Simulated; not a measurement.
Records of electronic-structure calculations.

**From HSE06 to G0W0: CsPbBr3 (Pm-3m)**

It takes space group Pm-3m (No. 221, cubic). Conventional cell: a = 5.870 Å, b = 5.870 Å, c = 5.870 Å, α = 90.00°, β = 90.00°, γ = 90.00°. Cs has 12 Br at 4.15 Å nearest. Pb has 6 Br at 2.94 Å nearest. Nearest to Br lie 2 Pb at 2.94 Å and 4 Cs at 4.15 Å. Farther neighbours and most contacts between anions are not listed.

```xyz
5
Lattice="5.8700 0.0000 0.0000 0.0000 5.8700 0.0000 0.0000 0.0000 5.8700" Properties=species:S:1:pos:R:3 pbc="T T T"
Cs    0.0000    0.0000    0.0000
Pb    2.9350    2.9350    2.9350
Br    0.0000    2.9350    2.9350
Br    2.9350    0.0000    2.9350
Br    2.9350    2.9350    0.0000
```

| Property | Result |
| --- | --- |
| method | G0W0 on HSE06, plane waves, PAW; PAW set soft_1 (and 1 further level or step) |
| program | unnamed code |
| settings of one run | cutoff 420 eV, 4×4×4 k-mesh, PAW set soft 1, empty bands 1018, screening cutoff 170 eV, screening contour deformation, QP bands (v2, c2) |
| cost | 2 runs, 2.3 min in all on 1 × NVIDIA H100 80GB HBM3 (shared by 6 runs) with 2 threads of AMD EPYC 7R13 (Zen 3), shared host (the runs of this entry) |
| notes | In doubt: masses and optical values from hybrid runs of this build are listed as unsure (in some of the runs), which bears on the screening that GW takes from such a start. The cell and positions come from the Crystallography Open Database and are kept as given unless a step says otherwise. Limits: no spin-orbit coupling. The differences hold parts that these runs do not separate: finite bands, cutoffs and mesh, points of the zone that were not corrected, the start of G0W0, spin-orbit coupling missing from it, static nuclei, no electron-hole attraction, and what each experiment reads as the gap. How much each gives is not known from the steps shown. |
| HSE06 gap over mesh and listed points | 2.115 eV, direct, at k = (0.500, 0.500, 0.500) |
| G0W0@HSE06 gap over 3 of 10 irreducible mesh points | 3.026 eV, direct, at k = (-0.500, -0.500, -0.500) |
| GW settings | 4×4×4 mesh, 1018 empty bands, screening to 170 eV, PAW set soft_1 files |
| known limits | finite bands, screening cutoff and k mesh; no spin-orbit coupling in G0W0 |

Over 3 of 10 irreducible mesh points the G0W0 gap is 3.026 eV, direct, at k = (-0.500, -0.500, -0.500). The HSE06 gap of this run on the mesh is 2.115 eV. The two states that bound the G0W0 gap lie that far apart at the start, so the correction of the gap is 3.026 − 2.115 = +0.911 eV. The valence state moves by 2.815 − 3.514 = −0.699 eV and the conduction state by 5.841 − 5.628 = +0.213 eV, on the run's own scale; how far single levels stand from their limit in bands is not shown.

[Paths, hosts, dates, memory and timing lines, banners, echoed tables and standing remarks are left out of the program output.]

[Logs are printed without paths, hosts, clocks, repeated set-up lines and the standing remarks that a program may print on its own settings, such as how far it seeks lower states.]

[Runs of the session that timed out or met a known fault of the program may be left out.]

[Cells called generated may have been cut or substituted from an entry of the Crystallography Open Database or the Materials Project.]

[Hosts, paths, dates, database ids (printed as entryN), source tags and the programs' standing remarks are cut or masked in the printed files.]
